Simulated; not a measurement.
# Direct or indirect: Be2C (Fm-3m)

Space group Fm-3m (No. 225). a = 4.330 Å, b = 4.330 Å, c = 4.330 Å, α = 90.00°, β = 90.00°, γ = 90.00°
```tsv
atom	site	symmetry	x	y	z
C	4a	m-3m	0.0000	0.0000	0.0000
Be	8c	-43m	0.2500	0.2500	0.7500
```

Method: PBE, independent particles, without spin-orbit coupling, line width 0.15 eV (Gaussian). The band structure gives a fundamental gap of 1.17 eV. The spectrum of vertical transitions near the edge:

```
E (eV)  Im ε, E ∥ xyz
  0.72           0.00
  0.90           0.00
  1.08           0.00
  1.26           0.00
  1.44           0.00
  1.62           0.00
  1.80           0.00
  1.98           0.00
  2.16           0.00
  2.34           0.00
  2.52           0.00
  2.70           0.00
  2.88           0.00
  3.06           0.00
  3.24           0.00
  3.42           0.00
  3.60           0.00
  3.78           0.00
  3.96           0.04
  4.14           0.51
  4.32           1.42
  4.50           2.01
  4.68           2.37
  4.86           2.65
  5.04           2.90
  5.22           3.13
  5.40           3.37
```

(1) Is the gap direct or indirect, and about where do vertical transitions set in?

Results:

(1) Indirect, by the band path, whose least direct gap is 4.14 eV. The curves fit this: they stay near zero above 1.17 eV and rise only from about 4.1 eV, though a forbidden direct transition would look alike. Lines are broadened by 0.15 eV, which spreads the edge, and phonons, which would give weak absorption from the fundamental gap up, are left out.

What the underlying runs cost (PBE, Be2C, 3 atoms, k-mesh 9×9×9, cutoff 420 eV), all on 4 threads of Arm Neoverse V2, shared host:

| run | dense mesh | wall time |
| --- | --- | --- |
| SCF and bands | – | 0.35 s |
| SCF and optical response | 14×14×14 | 2.1 s |

[Logs are printed without paths, hosts, clocks, repeated set-up lines and the standing remarks that a program may print on its own settings, such as how far it seeks lower states.]
